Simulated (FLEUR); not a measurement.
# Collinear magnetic orders of TbO2 with FLEUR

Wanted: the moments of TbO2 and the energy of each order that was tried.

Main program and level: FLEUR MaX-R8.1; PBEsol with U = 4.3 eV, J = 0.7 eV on Tb f; all-electron FLAPW, Dirac cores, scalar-relativistic bands.

## (1) The starting structure

It takes space group Fm-3m (No. 225, cubic). Conventional cell: a = 5.220 Å, b = 5.220 Å, c = 5.220 Å, α = 90.00°, β = 90.00°, γ = 90.00°. Nearest to Tb lie 8 O at 2.26 Å. Nearest to O lie 4 Tb at 2.26 Å. Farther neighbours and most contacts between anions are not listed.

Coordinates:

```cif
data_structure
_symmetry_space_group_name_H-M 'Fm-3m'
_symmetry_Int_Tables_number 225
_cell_length_a 5.2200
_cell_length_b 5.2200
_cell_length_c 5.2200
_cell_angle_alpha 90.000
_cell_angle_beta 90.000
_cell_angle_gamma 90.000
_cell_volume 142.24
loop_
_atom_site_label
_atom_site_type_symbol
_atom_site_symmetry_multiplicity
_atom_site_Wyckoff_symbol
_atom_site_fract_x
_atom_site_fract_y
_atom_site_fract_z
_atom_site_occupancy
Tb1 Tb 4 a 0.00000 0.00000 0.00000 1
O1 O 8 c 0.25000 0.75000 0.75000 1
```

## (2) Order 1, typed as ferro +

The parallel start comes first: it shows whether parallel moments hold. The U counters the self-interaction that shrinks the moments of a localised shell.

The file n_mmp_mat seeds the f occupations with whole cubic orbitals by Hund's first rule, so that the U acts from the first pass. inpgen writes inp.xml from crystal.txt; cutoffs, mixing, functional, smearing and local orbitals are then set in the file. The k list default-1 (kpts.xml, not shown) is a Γ-centred 8×8×8 mesh; where the ranks do not divide the number of points, some are split in two of half the weight.

File inp.xml:

```
<?xml version="1.0" encoding="UTF-8" standalone="no"?>
<fleurInput fleurInputVersion="0.39">
   <comment>
      TbO2
   </comment>
   <calculationSetup>
      <cutoffs Kmax="4.0" Gmax="14.0" GmaxXC="14.0" numbands="0"/>
      <scfLoop itmax="130" minDistance="0.0001" maxIterBroyd="15" imix="Anderson" alpha="0.05" precondParam="0.0" spinf="2.0" sdNocoIR="T"/>
      <coreElectrons ctail="T" frcor="F" kcrel="1" coretail_lmax="0"/>
      <xcFunctional name="PBEs" relativisticCorrections="F"/>
      <magnetism jspins="2"/>
      <soc l_soc="F" theta="0.0" phi="0.0" spav="F"/>
      <expertModes spex="0" secvar="F"/>
      <geometryOptimization l_f="F" forcealpha="1.0" forcemix="BFGS" epsdisp="0.00001" epsforce="0.00001"/>
      <ldaU l_linMix="F" mixParam="0.05" spinf="1.0"/>
   </calculationSetup>
   <cell>
      <bzIntegration valenceElectrons="31.0" mode="hist" fermiSmearingEnergy="0.00110248">
         <kPointListSelection listName="default-1"/>
         <xi:include xmlns:xi="http://www.w3.org/2001/XInclude" href="kpts.xml"> </xi:include>
      </bzIntegration>
      <xi:include xmlns:xi="http://www.w3.org/2001/XInclude" href="sym.xml"> </xi:include>
      <bulkLattice scale="1.0">
         <bravaisMatrix>
            <row-1>    0.0000000000000000     4.9321851852059995     4.9321851852059995</row-1>
            <row-2>    4.9321851852059995     0.0000000000000000     4.9321851852059995</row-2>
            <row-3>    4.9321851852059995     4.9321851852059995     0.0000000000000000</row-3>
         </bravaisMatrix>
      </bulkLattice>
   </cell>
   <atomSpecies>
      <species name="Terbium (T6.001" element="Tb" atomicNumber="65">
         <mtSphere radius="2.66" gridPoints="879" logIncrement="0.015"/>
         <atomicCutoffs lmax="10" lnonsphr="8"/>
         <electronConfig flipSpins="F">
            <coreConfig>(1s1/2) (2s1/2) (2p1/2) (2p3/2) (3s1/2) (3p1/2) (3p3/2) (4s1/2) (3d3/2) (3d5/2) (4p1/2) (4p3/2) (4d3/2) (4d5/2)</coreConfig>
            <valenceConfig>(5s1/2) (5p1/2) (5p3/2) (6s1/2) (4f5/2) (4f7/2)</valenceConfig>
            <stateOccupation state="(4f5/2)" spinUp="3.0" spinDown="0.8571428571429"/>
            <stateOccupation state="(4f7/2)" spinUp="4.0" spinDown="1.1428571428571"/>
         </electronConfig>
         <energyParameters s="6" p="6" d="5" f="4"/>
         <ldaU l="3" U="4.3" J="0.7" l_amf="F"/>
         <lo type="SCLO" l="0" n="5" eDeriv="0"/>
         <lo type="SCLO" l="1" n="5" eDeriv="0"/>
      </species>
      <species name="Oxygen (O)" element="O" atomicNumber="8">
         <mtSphere radius="1.5" gridPoints="497" logIncrement="0.021"/>
         <atomicCutoffs lmax="6" lnonsphr="4"/>
         <electronConfig flipSpins="F">
            <coreConfig>(1s1/2)</coreConfig>
            <valenceConfig>(2s1/2) (2p1/2) (2p3/2)</valenceConfig>
            <stateOccupation state="(2p1/2)" spinUp="0.666667" spinDown="0.666667"/>
            <stateOccupation state="(2p3/2)" spinUp="1.333333" spinDown="1.333333"/>
         </electronConfig>
         <energyParameters s="2" p="2" d="3" f="4"/>
      </species>
   </atomSpecies>
   <atomGroups>
      <atomGroup species="Terbium (T6.001">
         <relPos label="                   1">.0000000000 .0000000000 .0000000000</relPos>
         <force calculate="T" relaxXYZ="TTT"/>
      </atomGroup>
      <atomGroup species="Oxygen (O)">
         <relPos label="                   2">1.000/4.000 1.000/4.000 1.000/4.000</relPos>
         <relPos label="                   3">-1.000/4.000 -1.000/4.000 -1.000/4.000</relPos>
         <force calculate="T" relaxXYZ="TTT"/>
      </atomGroup>
   </atomGroups>
   <output dos="F" band="F" slice="F">
      <bandDOS minEnergy="-.5*Htr" maxEnergy="0.5*Htr" sigma="0.015" storeEVData="T"/>
      <plotting iplot="0" polar="F">
         <plot TwoD="T" vec1="  1.0  0.0  0.0" vec2="  0.0  1.0  0.0" vec3="  0.0  0.0  1.0" zero="  0.0  0.0  0.0" file="plot"/>
      </plotting>
      <moessbauerParams electricFieldGradient="F" isomerShift="F" coreHyperfine="F" valenceHyperfine="F"/>
   </output>
</fleurInput>
```

File crystal.txt:

```
TbO2
&input film=F cartesian=F /
0.00000000000  2.61000000000  2.61000000000
2.61000000000  0.00000000000  2.61000000000
2.61000000000  2.61000000000  0.00000000000
1.8897261246
1.0 1.0 1.0

3
65 0.00000000000  0.00000000000  0.00000000000 : 6.001
8 0.25000000000  0.25000000000  0.25000000000
8 0.75000000000  0.75000000000  0.75000000000

&kpt div1=8 div2=8 div3=8 gamma=T /
```

Command:

```sh
$ OMP_NUM_THREADS=1 inpgen -f crystal.txt > inpgen.log  # inp.xml is then edited as shown
$ OMP_NUM_THREADS=1 mpirun -n 4 fleur_MPI > fleur.log
```

Log:

```text
Welcome to FLEUR        (www.flapw.de)
      MaX-Release 8.1          (www.max-centre.eu)

 ========== k-point set info ==========
 Selected k-point list: default-1
 k-point list type: mesh
 0 x 0 x 0
 Number of k points: 32

 ------------Calculation Setup---------------------------
 Number of MPI-tasks      :            4
 Number of PE/node        :            4
 Number of OMP-threads    :            1
 k-points in parallel     :            4
 pe's per k-point         :            1
 No of k-point loops      :            8
 Eigenvalue solver        :       lapack
 Number of basis functions:          291
 Approximate size of matrices (H+S) per k-point:         0.001 GB
 --------------------------------------------------------
 [... lines of the core solver left out ...]
 Iteration:     1   Distance:      62.16296714 me/bohr^3
 [... lines of the core solver left out ...]
 Iteration:     2   Distance:      53.13390538 me/bohr^3
 [... lines of the core solver left out ...]
 Iteration:     3   Distance:      83.09428207 me/bohr^3
 [... lines of the core solver left out ...]
[... rest left out ...]

--- out.xml (last complete iteration) ---
<iteration numberForCurrentRun="   30" overallNumber="   30">
         <energyParameters units="Htr">
            <atomicEP atomType="1" spin="1" branch="6s" branchLowest="-1.30" branchHighest="2.30" value="0.2913627465"/>
            <atomicEP atomType="1" spin="1" branch="6p" branchLowest="-0.35" branchHighest="3.09" value="0.4098136266"/>
            <atomicEP atomType="1" spin="1" branch="5d" branchLowest="-5.20" branchHighest="1.00" value="0.4112305605"/>
            <atomicEP atomType="1" spin="1" branch="4f" branchLowest="-9.99" branchHighest="0.14" value="0.1409726671"/>
            <loAtomicEP atomType="1" spin="1" branch="5s" branchLowest="-13.68" branchHighest="-1.30" value="-1.3478707454"/>
            <loAtomicEP atomType="1" spin="1" branch="5p" branchLowest="-10.11" branchHighest="-0.35" value="-0.4812333228"/>
            <atomicEP atomType="2" spin="1" branch="2s" branchLowest="-18.15" branchHighest="0.70" value="-0.3300303480"/>
            <atomicEP atomType="2" spin="1" branch="2p" branchLowest="-9.99" branchHighest="1.14" value="0.1311182565"/>
            <atomicEP atomType="2" spin="1" branch="3d" branchLowest="-9.99" branchHighest="5.47" value="0.4295139962"/>
            <atomicEP atomType="2" spin="1" branch="4f" branchLowest="-9.99" branchHighest="9.41" value="0.5898135619"/>
            <atomicEP atomType="1" spin="2" branch="6s" branchLowest="-1.20" branchHighest="2.37" value="0.2966756238"/>
            <atomicEP atomType="1" spin="2" branch="6p" branchLowest="-0.26" branchHighest="3.16" value="0.4148621696"/>
            <atomicEP atomType="1" spin="2" branch="5d" branchLowest="-4.99" branchHighest="1.06" value="0.4209130976"/>
            <atomicEP atomType="1" spin="2" branch="4f" branchLowest="-9.99" branchHighest="0.33" value="0.3275620008"/>
            <loAtomicEP atomType="1" spin="2" branch="5s" branchLowest="-13.47" branchHighest="-1.20" value="-1.2462753520"/>
            <loAtomicEP atomType="1" spin="2" branch="5p" branchLowest="-9.89" branchHighest="-0.26" value="-0.4101528707"/>
            <atomicEP atomType="2" spin="2" branch="2s" branchLowest="-18.14" branchHighest="0.72" value="-0.3145706658"/>
            <atomicEP atomType="2" spin="2" branch="2p" branchLowest="-9.99" branchHighest="1.16" value="0.1440225955"/>
            <atomicEP atomType="2" spin="2" branch="3d" branchLowest="-9.99" branchHighest="5.48" value="0.4390591838"/>
            <atomicEP atomType="2" spin="2" branch="4f" branchLowest="-9.99" branchHighest="9.43" value="0.5993472438"/>
         </energyParameters>
         <bandgap value="0.3354198670" units="eV"/>
         <sumValenceSingleParticleEnergies value="-2.8599467251" units="Htr"/>
         <FermiEnergy value="0.3399127141" units="Htr"/>
         <valenceDensity>
            <mtCharges spin="1">
               <mtCharge atomType="1" total="11.7381950" s="1.0847284" p="3.0432628" d="0.5120007" f="7.0596455"/>
               <mtCharge atomType="2" total="2.5359273" s="0.7536982" p="1.7781696" d="0.0034709" f="0.0004903"/>
            </mtCharges>
            <mtCharges spin="2">
               <mtCharge atomType="1" total="5.2834064" s="1.0787904" p="3.0122478" d="0.4726630" f="0.6845195"/>
               <mtCharge atomType="2" total="2.3138652" s="0.7474443" p="1.5626973" d="0.0032233" f="0.0004238"/>
            </mtCharges>
            <spinDependentCharge spin="1" total="18.9999692" interstitial="2.1899195" mtSpheres="16.8100497"/>
            <spinDependentCharge spin="2" total="12.0000308" interstitial="2.0888941" mtSpheres="9.9111367"/>
            <totalCharge value="31.0000000001"/>
         </valenceDensity>
         <allElectronCharges>
            <spinDependentCharge spin="1" total="44.0002305" interstitial="2.1899267" mtSpheres="41.8103037"/>
            <spinDependentCharge spin="2" total="36.9997695" interstitial="2.0889030" mtSpheres="34.9108666"/>
            <totalCharge value="80.9999999910"/>
         </allElectronCharges>
         <magneticMomentsInMTSpheres units="muBohr">
            <globalMagMoment atomType="1" vec="0.00000   0.00000   6.45531"/>
            <localMagMoment atomType="1" vec="0.00000   0.00000   6.45531"/>
            <globalMagMoment atomType="2" vec="0.00000   0.00000   0.22206"/>
            <localMagMoment atomType="2" vec="0.00000   0.00000   0.22206"/>
         </magneticMomentsInMTSpheres>
         <moessbauerParams unitsHFF="kG" unitsIS="e/bohr^3" unitsEFG="Htr/bohr^2">
         </moessbauerParams>
         <totalEnergy value="   -11865.3558691055" units="Htr">
            <sumOfEigenvalues value="    -7277.4460535540">
               <coreElectrons value="-7274.5861068289"/>
               <valenceElectrons value="-2.8599467251"/>
            </sumOfEigenvalues>
            <densityCoulombPotentialIntegral value="-19884.4438796415"/>
            <densityEffectivePotentialIntegral value="-20239.5911609633"/>
            <chargeDenXCDenIntegral value="-269.9985883951"/>
            <FockExchangeEnergyValence value="0.0000000000"/>
            <FockExchangeEnergyCore value="0.0000000000"/>
            <atomTypeDependentContributions atomType="1">
               <electronNucleiInteractionDifferentMTs value="14397.3991439555"/>
               <MadelungTerm value="-35.2145430527"/>
            </atomTypeDependentContributions>
            <atomTypeDependentContributions atomType="2">
               <electronNucleiInteractionDifferentMTs value="174.3939013355"/>
               <MadelungTerm value="-8.7522902070"/>
            </atomTypeDependentContributions>
            <dftUCorrection value="-0.4794302518"/>
            <tkbTimesEntropy value="0.0000004769"/>
            <freeEnergy value="-11865.3558695824"/>
            <extrapolationTo0K value="-11865.3558693440"/>
         </totalEnergy>
         <ldaUDensityMatrix>
            <densityMatrixFor spin="1" atomType="1" uIndex="1" l="3" U="4.30000000" J="0.70000000">
               (+1.00498,+0.00000) (+0.00000,+0.00000) (+0.00000,+0.00000) (+0.00000,+0.00000) (+0.00143,+0.00000) (+0.00000,+0.00000) (+0.00000,+0.00000)
               (+0.00000,+0.00000) (+1.01757,+0.00000) (+0.00000,+0.00000) (+0.00000,+0.00000) (+0.00000,+0.00000) (-0.01443,+0.00000) (+0.00000,+0.00000)
               (+0.00000,+0.00000) (+0.00000,+0.00000) (+1.00424,+0.00000) (+0.00000,+0.00000) (+0.00000,+0.00000) (+0.00000,+0.00000) (+0.00143,+0.00000)
               (+0.00000,+0.00000) (+0.00000,+0.00000) (+0.00000,+0.00000) (+1.00608,+0.00000) (+0.00000,+0.00000) (+0.00000,+0.00000) (+0.00000,+0.00000)
               (+0.00143,+0.00000) (+0.00000,+0.00000) (+0.00000,+0.00000) (+0.00000,+0.00000) (+1.00424,+0.00000) (+0.00000,+0.00000) (+0.00000,+0.00000)
               (+0.00000,+0.00000) (-0.01443,+0.00000) (+0.00000,+0.00000) (+0.00000,+0.00000) (+0.00000,+0.00000) (+1.01757,+0.00000) (+0.00000,+0.00000)
               (+0.00000,+0.00000) (+0.00000,+0.00000) (+0.00143,+0.00000) (+0.00000,+0.00000) (+0.00000,+0.00000) (+0.00000,+0.00000) (+1.00498,+0.00000)
            </densityMatrixFor>
            <densityMatrixFor spin="2" atomType="1" uIndex="1" l="3" U="4.30000000" J="0.70000000">
               (+0.07278,+0.00000) (+0.00000,+0.00000) (+0.00000,+0.00000) (+0.00000,+0.00000) (+0.03193,+0.00000) (+0.00000,+0.00000) (+0.00000,+0.00000)
               (+0.00000,+0.00000) (+0.16442,+0.00000) (+0.00000,+0.00000) (+0.00000,+0.00000) (+0.00000,+0.00000) (-0.13286,+0.00000) (+0.00000,+0.00000)
               (+0.00000,+0.00000) (+0.00000,+0.00000) (+0.05629,+0.00000) (+0.00000,+0.00000) (+0.00000,+0.00000) (+0.00000,+0.00000) (+0.03193,+0.00000)
               (+0.00000,+0.00000) (+0.00000,+0.00000) (+0.00000,+0.00000) (+0.09752,+0.00000) (+0.00000,+0.00000) (+0.00000,+0.00000) (+0.00000,+0.00000)
               (+0.03193,+0.00000) (+0.00000,+0.00000) (+0.00000,+0.00000) (+0.00000,+0.00000) (+0.05629,+0.00000) (+0.00000,+0.00000) (+0.00000,+0.00000)
               (+0.00000,+0.00000) (-0.13286,+0.00000) (+0.00000,+0.00000) (+0.00000,+0.00000) (+0.00000,+0.00000) (+0.16442,+0.00000) (+0.00000,+0.00000)
               (+0.00000,+0.00000) (+0.00000,+0.00000) (+0.03193,+0.00000) (+0.00000,+0.00000) (+0.00000,+0.00000) (+0.00000,+0.00000) (+0.07278,+0.00000)
            </densityMatrixFor>
         </ldaUDensityMatrix>
         <ldaUDensityMatrixConvergence>
            <distance spin="1" distance="0.000000"/>
            <distance spin="2" distance="0.000004"/>
         </ldaUDensityMatrixConvergence>
         <densityConvergence units="me/bohr^3">
            <chargeDensity spin="1" distance="0.0000128525"/>
            <chargeDensity spin="2" distance="0.0000749589"/>
            <overallChargeDensity distance="0.0000663359"/>
            <spinDensity distance="0.0000846616"/>
         </densityConvergence>
      </iteration>
```

Run time: 16 s. Hardware: 4 MPI ranks of AMD EPYC 9R45, shared host; peak memory 0.26 GiB.

Spin moment in the muffin-tin sphere by atom:

```
atom  spin moment in the muffin-tin sphere (μB)
 Tb1                                       6.46
  O2                                       0.22
  O3                                       0.22
```

This step gave:

```
free energy                                                       : -322872.7815 eV
program's band gap on this mesh (in a metal only a level spacing) : 0.3354 eV
magnetization                                                     : 7.000 μB
final state                                                       : ferromagnetic
```

After 30 cycles the largest moment stands at 6.46 μB.

[end of part 1 of 3]

[Logs and program files are shortened in this print: banners, set-up blocks, solver, clock and traceback lines can be left out without a mark of their own.]

[Logs are printed without paths, hosts, clocks, repeated set-up lines and the standing remarks that a program may print on its own settings, such as how far it seeks lower states.]

[Hosts, paths, dates, database ids (printed as entryN), source tags and the programs' standing remarks are cut or masked in the printed files.]

[Where a cell is said to come from a database of computed structures, the database is the Materials Project.]
